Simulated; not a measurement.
# Charge state +1 of P_Sn in SnO2 (P4_2/mnm), part 2 of 2

Wanted: the geometry of P_Sn at charge +1 in SnO2 (P4_2/mnm), and the states that it brings. We take a cell of 72 host atoms with 1 Sn taken out and 1 P put in.

Plane-wave PAW DFT, PBEsol; relaxation and single points of a defect supercell at fixed charge in a uniform background.

So far: Starting point; Relaxation, PBEsol.

### 3. Single point

Level of this step: plane-wave PAW DFT, PBEsol; single point of a charged defect supercell on the structure relaxed with PBEsol; PAW set soft_1.

The relaxed structure is kept and the sampling changed to a 2×2×2 shifted mesh. This run also reports how far each state near the gap is spread.

The sampling is now a 2×2×2 shifted mesh.

qp1.point/input.yaml

```yaml
crystal:
  checkpoint: "../qp1.relax.run"
  host: checkpoint
total_charge: 1
basis:
  ecutwfc: 420
  xc_grid: 2
hamiltonian:
  xc: pbesol
  pseudopotentials: { kind: paw, paw: { folder: soft_1 }, xc_functional: pbe }
kpoints:
  mp_grid: { grid: [2, 2, 2], shift: [0.5, 0.5, 0.5] }
scf:
  occupations: { method: fermi_dirac, width: 0.01 }
  max_iter: 80
output:
  forces: true
  eigenvalues: true
  charged_corrections:
    epsilon: [4.6, 4.6, 4.91]
    static_epsilon: [13.48, 13.48, 10.41]
    defect_position: [0.5, 0.5, 0.666667]
  eigenstates: { localisation: true }
  populations: true
  band_densities: [{ bands: [v1, v1] }, { bands: [c1, c1] }]
  write_density: true
  write_potential: true
  volumetric_format: npy
checkpoint:
  read: "../qp1.relax.run"
  write: "../qp1.point.run"
  compress: false
  write_wavefunctions: false
  write_every: 100000
```

The run is started by

```sh
> dft run input.yaml --threads 4 --pin off --max-ram 7536MiB --backend cpu --events-out ev --progress --plain --runs-dir out
```

Numbers of over 12 decimals in the logs are rounded to 6 here.

Output:

```text
[...]
crystal.checkpoint: the structure is that of <dir>, a `relax` run, at its step 7: its result, under pbesol at a charge of 1 e; 72 atoms read, 0 with a starting moment; crystal.structure_sha256 for this input is
[...]
Crystal: 72 atoms, lattice volume = 876.309 Å³
Basis set: ecut = 420 eV, 17113 PW (Γ), exchange–correlation on 128×128×144 points (8 copies of the dense FFT grid, shifted against one another)
Bands: 379, of which v1, the nominal top of the filled ones, is band 307 counted from 1 (306 counted from 0)
Symmetry: 1 space group operations
[...]
k-points: 4 of 8 (time reversal used)
[...]
SCF iter   6: F=-164518.618894 eV  HF=-164518.618894 eV  |F-HF|=6.23e-9  |Δ(HF+E_count)|=   5.51e-8  Δρ=1.47e-6  dr2=1.27e-8  ethr=1.63e-11  ⟨swp⟩=8.0  Hψ=9954  notcnv=0
SCF 1 converged in 6 iterations: F = -164518.618894 eV  dr2 = 1.27e-8
[...]
SCF converged after 6 iterations
Free energy (F): -164518.618894 eV
[...]
Internal energy: -164518.618894 eV  (E = F + TS)
E sigma→0 (E₀):  -164518.618894 eV
Fermi energy:    9.860775 eV
[...]
--- Forces (eV/Å), atoms counted from 1 ---
  atom   1  Sn    -0.00253444    -0.00139387    -0.00153594
  atom   2  Sn     0.00181060     0.00188807    -0.00057035
  [... 4 atoms left out ...]
  atom   7  Sn     0.00041672    -0.00026649     0.00126625
  [... 10 atoms left out ...]
  atom  18  O      0.01351994     0.01500977    -0.00358100
  [... 9 atoms left out ...]
  atom  28  O     -0.01404502     0.00294896    -0.00987254
  [... 5 atoms left out ...]
  atom  34  O     -0.00212269     0.01385418     0.00801852
  [... 12 atoms left out ...]
  atom  47  O      0.00342630    -0.01391067    -0.00881145
  [... 5 atoms left out ...]
  atom  53  O      0.01380967    -0.00265913     0.00932567
  [... 2 atoms left out ...]
  atom  56  Sn    -0.00055963    -0.00090448     0.00754764
  [... 5 atoms left out ...]
  atom  62  Sn     0.00067406     0.00060251    -0.00723674
  [... 5 atoms left out ...]
  atom  68  P      0.00016343    -0.00070196     0.00132200
  atom  69  O     -0.01688883    -0.01619867     0.00099411
  [... 3 atoms left out ...]
  max |Σ_I F_I| component: 1.41e-6 eV/Å
[...]
F Makov-Payne    = n/a  (the rows are of the electrons' constant alone; dft place-levels tells what screens the charge)
[...]
--- Band table (eV) ---
[...]
[... further k-points left out ...]
--- Löwdin populations: 72 sites ---
  site symbol       q [e]
     0     Sn     12.2794
     1     Sn     12.2873
  [... 4 atoms left out ...]
     6     Sn     12.2912
  [... 10 atoms left out ...]
    17      O      6.7224
  [... 9 atoms left out ...]
    27      O      6.7154
  [... 5 atoms left out ...]
    33      O      6.7154
  [... 12 atoms left out ...]
    46      O      6.7154
  [... 5 atoms left out ...]
    52      O      6.7154
  [... 2 atoms left out ...]
    55     Sn     12.3001
  [... 5 atoms left out ...]
    61     Sn     12.3001
  [... 5 atoms left out ...]
    67      P      3.1188
    68      O      6.7224
  [... 3 atoms left out ...]
  spilling = 0.005080 (of n_electrons = 614.000000)
--- Band densities, each state counted as filled ---
  window                                       electrons  max residual (eV)  cut levels
  bands: [v1, v1]                               2.000000             1.3e-9           0
  bands: [c1, c1]                               2.000000             4.0e-4           0
```

Wall time 2.1 min (4 threads of Arm Neoverse V2, shared host); peak memory 5.3 GiB; 8.2 min of CPU time.

In the SCF lines HF is the Harris–Foulkes energy and dr2 the Hartree energy of the density residual, in eV; the loop may stop once dr2 is under the threshold and the program's other checks hold. Hψ counts applications of the Hamiltonian.

Under PBEsol at a 2×2×2 shifted mesh the largest force component on this structure is 0.02 eV/Å.

States next to the filling edge at the first k-point, on the run's own zero (eigenstates.tsv). The participation number counts the atoms that a state is spread over, of 72; bands count from 0.

| spin | band | energy (eV) | occupation | participation | largest share on | share |
| --- | --- | --- | --- | --- | --- | --- |
| both | 301 | 8.369 | 2.00 | 33.3 | O72 | 0.05 |
| both | 302 | 8.409 | 2.00 | 19.9 | O60 | 0.11 |
| both | 303 | 8.411 | 2.00 | 39.2 | O36 | 0.04 |
| both | 304 | 8.460 | 2.00 | 32.3 | O3 | 0.05 |
| both | 305 | 8.650 | 2.00 | 34.1 | O18 | 0.07 |
| both | 306 | 8.919 | 2.00 | 12.3 | O18 | 0.16 |
| both | 307 | 10.810 | 0.00 | 69.9 | Sn56 | 0.02 |
| both | 308 | 12.138 | 0.00 | 39.4 | Sn62 | 0.07 |
| both | 309 | 12.320 | 0.00 | 50.2 | Sn20 | 0.03 |
| both | 310 | 12.488 | 0.00 | 67.4 | Sn7 | 0.03 |
| both | 311 | 12.953 | 0.00 | 56.8 | Sn19 | 0.03 |

Under PBEsol at the first k-point of a 2×2×2 shifted mesh, the highest filled state is spread over 12 of 72 atoms, and the lowest empty one, 1.89 eV above it, is spread over 70 of 72 atoms.

Valence electrons by atom (Löwdin), nearest atoms first, with the excess over far atoms of the same element, which can also hold differences between inequivalent host sites (the log counts sites from 0):

| atom | distance from the centre (Å) | electrons | excess |
| --- | --- | --- | --- |
| P68 | 0.00 | 3.119 | - |
| O47 | 1.77 | 6.715 | -0.068 |
| O28 | 1.77 | 6.715 | -0.068 |
| O53 | 1.77 | 6.715 | -0.068 |
| O34 | 1.77 | 6.715 | -0.068 |
| O18 | 1.81 | 6.722 | -0.061 |
| O69 | 1.82 | 6.722 | -0.061 |
| Sn62 | 3.15 | 12.300 | 0.020 |

Smooth density of the highest filled band in the ab plane at fractional z = 0.667, through the centre, with atoms of Sn and O and P within 0.45 Å of it.

Values in Å⁻³, 13 rows by 16 columns, each cell a mean:
```
0.00 0.00 0.00 0.00 0.00 0.00 0.00 0.00 0.00 0.00 0.00 0.00 0.00 0.00 0.00 0.00
0.00 0.00 0.00 0.00 0.01 0.03 0.01 0.00 0.00 0.00 0.00 0.00 0.01 0.02 0.00 0.00
0.00 0.00 0.00 0.00 0.00 0.01 0.01 0.00 0.00 0.00 0.00 0.00 0.00 0.01 0.01 0.00
0.00 0.01 0.01 0.00 0.00 0.00 0.00 0.00 0.01 0.07 0.06 0.00 0.00 0.00 0.00 0.00
0.00 0.01 0.03 0.01 0.00 0.00 0.00 0.00 0.01 0.22 0.35 0.08 0.01 0.00 0.00 0.00
0.00 0.00 0.00 0.00 0.00 0.00 0.00 0.00 0.00 0.01 0.16 0.06 0.01 0.00 0.00 0.00
0.00 0.00 0.00 0.00 0.01 0.01 0.00 0.00 0.00 0.00 0.00 0.00 0.00 0.00 0.00 0.00
0.00 0.00 0.00 0.00 0.04 0.29 0.07 0.01 0.00 0.00 0.00 0.00 0.00 0.01 0.00 0.00
0.00 0.00 0.00 0.00 0.02 0.14 0.35 0.04 0.00 0.00 0.00 0.00 0.00 0.02 0.02 0.00
0.00 0.00 0.00 0.00 0.00 0.01 0.04 0.01 0.00 0.00 0.00 0.00 0.00 0.00 0.00 0.00
0.00 0.01 0.03 0.01 0.00 0.00 0.00 0.00 0.00 0.01 0.03 0.00 0.00 0.00 0.00 0.00
0.00 0.00 0.01 0.01 0.00 0.00 0.00 0.00 0.00 0.00 0.01 0.01 0.00 0.00 0.00 0.00
0.00 0.00 0.00 0.00 0.00 0.00 0.00 0.00 0.00 0.00 0.00 0.00 0.00 0.00 0.00 0.00
```
Columns run along a (9.5 Å), rows up along b (9.5 Å). Atoms in or near the plane, at fractional coordinates: Sn at (0.00, 0.00), O at (0.16, 0.16), O at (0.37, 0.37), Sn at (0.00, 0.50), O at (0.15, 0.66), O at (0.34, 0.85), Sn at (0.50, 0.00), O at (0.66, 0.15), O at (0.85, 0.34), P at (0.50, 0.50), O at (0.64, 0.64), O at (0.84, 0.84).

Smooth density of the lowest empty band in the ab plane at fractional z = 0.667, through the centre, with atoms of Sn and O and P within 0.45 Å of it.

Ten even steps from '_' (-0.35 × 1e-2 Å⁻³) to '@' (4.00 × 1e-2 Å⁻³), each cell a mean:
```
__..::....________........____......__________..::..__
::::......______....................________......::::
..........____..::--::..............______..::::......
......________..++@@==..__............__..==@@**::....
______________..::==::..__________........::##++..____
__________________..________________............______
____....::..____________________............__________
____..--%%++..________________..::==::........________
......--**==..__________....__..==%%==..__............
............________....::::::..::==::..____..........
........____________..::------::......________........
__........__________..::--..::--::..__________......__
__........__________..::--::----::..__________......__
..........______........::----::....________..........
............____::++**::..........________..----......
................::****::..________________::%%##::....
__________..........::..__________________..====..____
____________......__________________________....______
______..--::........____________....::..______________
..__..--@@%%::__........________::**##::..__________..
......::++==..____..............::++**::..____........
::::........______......................______......::
....::....________..................__________....::..
__..::....________........____......________....::..__
```
Columns run along a (9.5 Å), rows up along b (9.5 Å). Atoms in or near the plane, at fractional coordinates: Sn at (0.00, 0.00), O at (0.16, 0.16), O at (0.37, 0.37), Sn at (0.00, 0.50), O at (0.15, 0.66), O at (0.34, 0.85), Sn at (0.50, 0.00), O at (0.66, 0.15), O at (0.85, 0.34), P at (0.50, 0.50), O at (0.64, 0.64), O at (0.84, 0.84).

Valence density in the ab plane at fractional z = 0.667, through the centre, with atoms of Sn and O and P within 0.45 Å of it. It is the smooth field of the valence electrons, not physical close to the nuclei.

Ten even steps from '_' (0 e/Å³) to '@' (11 e/Å³), each cell a mean:
```
##==..__________________--##**::__________________::**
....____________________......______________________..
________________::==::..__________________..--::..____
________________--**==..__________________::**++::____
________________..::..____________________..----..____
______________________________________________________
______....____________________________________________
____..==++::____________________::--..________________
____..==++::__________________..==**--________________
______....____________________..::--::________________
==::______________________________________________..--
@@++..____________________________________________::##
##==..____________________________________________::**
....______________......____________________________..
________________..++++::____________________::--..____
________________..==++::__________________..++**--____
__________________....______________________::--..____
______________________________________________________
______......______________________....________________
______--**--..__________________..====..______________
______::++--..__________________::++++::______________
________....____________________..::::________________
==::____________________::==--..__________________..--
@@++..________________..++@@%%--__________________::##
```
Columns run along a (9.5 Å), rows up along b (9.5 Å). Atoms in or near the plane, at fractional coordinates: Sn at (0.00, 0.00), O at (0.16, 0.16), O at (0.37, 0.37), Sn at (0.00, 0.50), O at (0.15, 0.66), O at (0.34, 0.85), Sn at (0.50, 0.00), O at (0.66, 0.15), O at (0.85, 0.34), P at (0.50, 0.50), O at (0.64, 0.64), O at (0.84, 0.84).

### 4. A variation

A result that moves with a numerical setting isn't converged in it, so settings are changed against the first run's last step.

qp1.try0/input.yaml

```yaml
crystal:
  lattice:
    - [9.53658641, 0.0, 0.0]
    - [0.0, 9.53787139, 0.0]
    - [0.0, 0.0, 9.63413874]
  atoms:
    - { symbol: Sn, position: [0.24899968, 0.24903804, 0.16687575] }
    - { symbol: Sn, position: [0.00022058, 0.00026084, -0.00070613] }
[... 4 atom lines left out ...]
    - { symbol: Sn, position: [0.25577343, 0.25582284, 0.50165262] }
[... 5 atom lines left out ...]
    - { symbol: Sn, position: [0.25580906, 0.25588521, 0.83208548] }
[... 4 atom lines left out ...]
    - { symbol: O, position: [0.36545685, 0.36545472, 0.66682584] }
[... 9 atom lines left out ...]
    - { symbol: O, position: [0.41322691, 0.587446, 0.52946357] }
[... 5 atom lines left out ...]
    - { symbol: O, position: [0.41299863, 0.58722837, 0.80430653] }
[... 12 atom lines left out ...]
    - { symbol: O, position: [0.5874331, 0.41329389, 0.52944095] }
[... 3 atom lines left out ...]
    - { symbol: O, position: [0.65599964, 0.14950459, 0.66688431] }
[... 1 atom line left out ...]
    - { symbol: O, position: [0.58722894, 0.41308334, 0.80429187] }
[... 2 atom lines left out ...]
    - { symbol: Sn, position: [0.50022103, 0.50026204, -0.0059859] }
[... 5 atom lines left out ...]
    - { symbol: Sn, position: [0.50021238, 0.5002536, 0.33972169] }
[... 5 atom lines left out ...]
    - { symbol: P, position: [0.50021974, 0.50026432, 0.66687237] }
    - { symbol: O, position: [0.63502298, 0.63506903, 0.66693526] }
[... 2 atom lines left out ...]
    - { symbol: O, position: [0.84071302, 0.84076017, 0.66685356] }
  host:
    repeats: [2, 2, 3]
    atoms:
      - { symbol: Sn, position: [0.5, 0.5, 0.5] }
      - { symbol: Sn, position: [0.0, 0.0, 0.0] }
      - { symbol: O, position: [0.3062512, 0.30634092, 0.0] }
      - { symbol: O, position: [0.8062512, 0.19365908, 0.5] }
      - { symbol: O, position: [0.1937488, 0.80634092, 0.5] }
      - { symbol: O, position: [0.6937488, 0.69365908, 0.0] }
total_charge: 1
basis:
  ecutwfc: 420
  xc_grid: 1
hamiltonian:
  xc: pbesol
  pseudopotentials: { kind: paw, paw: { folder: soft_1 }, xc_functional: pbe }
kpoints:
  mp_grid: { grid: [1, 1, 1], shift: [0.25, 0.25, 0.25] }
scf:
  occupations: { method: fixed }
  max_iter: 80
output:
  forces: true
  eigenvalues: true
  charged_corrections:
    epsilon: [4.6, 4.6, 4.91]
    static_epsilon: [13.48, 13.48, 10.41]
    defect_position: [0.5, 0.5, 0.666667]
```

Output:

```text
[...]
Crystal: 72 atoms, lattice volume = 876.309 Å³
Basis set: ecut = 420 eV, 17113 PW (Γ)
Bands: 379, of which v1, the nominal top of the filled ones, is band 307 counted from 1 (306 counted from 0)
Symmetry: 1 space group operations
[...]
k-points: 1
[...]
SCF iter   1: F=—  HF=-164529.286502 eV  |F-HF|=—  |Δ(HF+E_count)|=         —  Δρ=7.31e-2  dr2=4.33e1  ethr=3.10e-3  ⟨swp⟩=4.0  Hψ=1408  notcnv=0  defer=69
[...]
SCF iter   3: F=—  HF=-164518.824008 eV  |F-HF|=—  |Δ(HF+E_count)|=    1.15e0  Δρ=1.43e-2  dr2=1.58e0  ethr=1.10e-3  ⟨swp⟩=3.0  Hψ=559  notcnv=0  defer=46
automatic band count: iteration 3 solves 356 bands in place of 379: the levels show a gap, and the empty bands left out lie too high to hold charge; the band table lists the bands solved (type scf.n_extra_bands for more)
SCF iter   4: F=—  HF=-164518.607724 eV  |F-HF|=—  |Δ(HF+E_count)|=   2.16e-1  Δρ=4.50e-3  dr2=1.59e-1  ethr=2.57e-4  ⟨swp⟩=3.0  Hψ=507  notcnv=0  defer=47
[...]
SCF iter  12: F=-164518.622253 eV  HF=-164518.622253 eV  |F-HF|=6.14e-8  |Δ(HF+E_count)|=   1.22e-7  Δρ=3.40e-6  dr2=8.65e-8  ethr=1.63e-11  ⟨swp⟩=16.0  Hψ=1882  notcnv=0
SCF 1 converged in 12 iterations: F = -164518.622253 eV  dr2 = 8.65e-8
[...]
SCF converged after 12 iterations
Free energy (F): -164518.622253 eV
[...]
Internal energy: -164518.622253 eV  (E = F + TS)
E sigma→0 (E₀):  -164518.622253 eV
Fermi energy:    8.918277 eV
[...]
--- Forces (eV/Å), atoms counted from 1 ---
  atom   1  Sn    -0.00367738    -0.00253459     0.00116577
  atom   2  Sn    -0.00032127    -0.00024373     0.00121451
  [... 4 atoms left out ...]
  atom   7  Sn    -0.00051160    -0.00119260     0.00144448
  [... 10 atoms left out ...]
  atom  18  O      0.01419865     0.01570570     0.00027012
  [... 9 atoms left out ...]
  atom  28  O     -0.00256124     0.00367439    -0.00997525
  [... 5 atoms left out ...]
  atom  34  O     -0.00284615     0.00236323     0.00812887
  [... 12 atoms left out ...]
  atom  47  O      0.00415714    -0.00241272    -0.00891046
  [... 5 atoms left out ...]
  atom  53  O      0.00231840    -0.00338540     0.00942791
  [... 2 atoms left out ...]
  atom  56  Sn     0.00028792    -0.00005823     0.00898088
  [... 5 atoms left out ...]
  atom  62  Sn    -0.00017730    -0.00024940    -0.00866319
  [... 5 atoms left out ...]
  atom  68  P      0.00016127    -0.00069496     0.00132949
  atom  69  O     -0.01755873    -0.01688564    -0.00284641
  [... 3 atoms left out ...]
  max |Σ_I F_I| component: 7.56e-5 eV/Å
[...]
--- Band table (eV) ---
[...]
```

It took 27 s on 4 threads; peak memory 1.8 GiB; 1.7 min of CPU time.

The change under test: basis.xc_grid = 1 (was 2). Keys that steer the run, such as step limits, occupations and the start, can differ too, as the input shows.

The energy moves by 0.000 eV against the sound run on this structure.

From the caveats of place-levels on the PBEsol run of this state at a 2×2×2 shifted mesh, each cut to its opening words:

- charge +1: it parts from the run at its places by a charge that spreads by about 4.4 Å along one vector (1.7 Å or more is wide), by its potential at epsilon [4.6, 4.6, [...]
- charge +1: its displacements don't fall off away from the defect: farther atoms stand 0.015 Å off the host's places

### 5. Outcome

* charge: +1
* total moment: none, the run has no spin polarisation
* energy gained in the first finished relaxation of this state as set up: 5.50 eV, from the randomly displaced start
* largest displacement from the ideal sites: 0.31 Å
* neighbours of P68: O 1.77, O 1.77, O 1.77, O 1.77, O 1.82, O 1.82 Å
* move of P68 off its site: 0.00 Å
* highest filled state at the first k-point: spread over 12 of 72 atoms
* lowest empty state at the first k-point: 1.89 eV above it, spread over 70 of 72 atoms

In words: At charge +1 the cell relaxes by 5.50 eV from its start (a figure that depends in part on that start) in its first finished relaxation; after the last one (PBEsol) atoms stand up to 0.31 Å from the ideal sites; at the first k-point the highest filled state is spread over 12 of 72 atoms and the lowest empty one lies 1.89 eV above it. place-levels (PBEsol) holds charge +1 at 0 μB, and puts (+1/0) at 0.93 eV (with band filling) above the valence top, with a gap of 0.92 eV. The energy fell by 5.498 eV from the randomly displaced start; against the sites as typed, O28 ends farthest off, by 0.31 Å, once the mean shift is taken out. Against a neutral run at the same places, place-levels reads the difference in charge as wide (4.36 Å where it is widest against the cell, wide from 1.67 Å); the carrier so read can be that of either run. What this leaves open: PBEsol makes the gap too small and tends to spread out bound carriers; spin–orbit coupling, which can matter with heavy atoms, is left out.

[Logs are printed without paths, hosts, clocks, repeated set-up lines and the standing remarks that a program may print on its own settings, such as how far it seeks lower states.]

[Hosts, paths, dates, database ids (printed as entryN), source tags and the programs' standing remarks are cut or masked in the printed files.]

[A defect's name tells the site on which it was built; relaxed atoms can leave that site.]

[For some hosts the program warned that the k-mesh of the response run may be too coarse for force constants and the static dielectric constant; such warnings are not shown here.]
